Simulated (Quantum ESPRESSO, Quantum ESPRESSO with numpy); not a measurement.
# ZnCdS2: Seebeck coefficient, 300 K against p-type doping, fitted and tested on a withheld row

System: ZnCdS2, 1 Zn, 1 Cd and 2 S in the cell, space group P3m1. Cell as run: a = 3.885, b = 3.885, c = 6.461 Å, angles 90.0, 90.0, 120.0°, 4 atoms. From the study “Band extrema and thermoelectric coefficients of ZnCdS2”.

Method: DFT LDA, scalar-relativistic, plane waves, GBRV ultrasoft pseudopotentials (Quantum ESPRESSO 7.5). Settings shared by all rows: cutoff 45 Ry. Semilocal functionals usually give gaps that are too small, and light masses that are too light along with them. Spin–orbit coupling is left out, which can shift and split bands of the heavier elements.

Mean of the diagonal.

Computed values, one withheld:

```
p-type doping (cm⁻³)  Seebeck coefficient, 300 K (μV/K)
            1.000e17                              764.0
            1.000e18                              565.7
            3.000e18                                  ?
            1.000e19                              368.4
            3.000e19                              276.2
            1.000e20                              180.5
            3.000e20                              105.8
            1.000e21                               51.5
```

What Seebeck coefficient, 300 K should the row at p-type doping = 3.000e18 cm⁻³ hold? Fit a suitable law to the other rows.

**Law.** For a non-degenerate semiconductor the Seebeck coefficient moves by (k/e) ln 10 = 198 μV/K for each decade of carriers, a straight line in log10 n. Only rows with |S| over 200 μV/K (a picked bound, near the onset of degeneracy) and past any maximum of |S| are used. In symbols, S = c0 + c1 log10 n, with Seebeck coefficient, 300 K in μV/K.

**Fit.** Least squares on 4 rows: the means are 18.3693 for log10 n and 493.575 for the value; the sums about the means are Sxx = 3.63615 and Sxy = -716.663. So c1 = Sxy/Sxx = -197.094 and c0 = 493.575 − c1 × 18.3693 = 4114.04.

```
p-type doping (cm⁻³)  log10 n  computed     fit  computed − fit
            1.000e17       17     764.0  763.44            0.56
            1.000e18       18     565.7  566.35           -0.65
            1.000e19       19     368.4  369.25           -0.85
            3.000e19   19.477     276.2  275.24            0.96
```

The slope is -197 μV/K a decade, 99 % of the non-degenerate 198.

**Prediction.** At p-type doping = 3.000e18 cm⁻³, log10 n = 18.477, so the law predicts 472.33 μV/K. The computed value is 471.3 μV/K, 1.03 below the prediction (0.2 % of it). The row lies between fitted rows, so this is an interpolation. The miss is 1.3 times the rms residual of the fit, 0.77.

Measured cost of this study's runs, whether or not they are used above (Quantum ESPRESSO's pw.x, LDA, ZnCdS2, 4 atoms, cutoff 45 Ry), all on 4 MPI ranks of Intel Xeon Platinum 8488C (Sapphire Rapids), shared host:

| run | k-mesh | dense mesh | runs | wall time |
| --- | --- | --- | --- | --- |
| SCF | 6×6×4 | – | 1 | 12 s |
| cell relaxation | 9×9×4 | – | 1 | 3.6 min |
| SCF | 9×9×4 | – | 1 | 21 s |
| states at fixed density | 18×18×8 | 18×18×8 | 1 | 74 s |
| bands at fixed density | – | – | 2 | 22 to 26 s each |

Each time is that of one step. Some steps read the files of earlier runs, which need not all be listed here.

[Launcher and loader lines and one remark on files are left out of these logs.]

[Logs are printed without paths, hosts, clocks, repeated set-up lines and the standing remarks that a program may print on its own settings, such as how far it seeks lower states.]

[Hosts, paths, dates, database ids (printed as entryN), source tags and the programs' standing remarks are cut or masked in the printed files.]
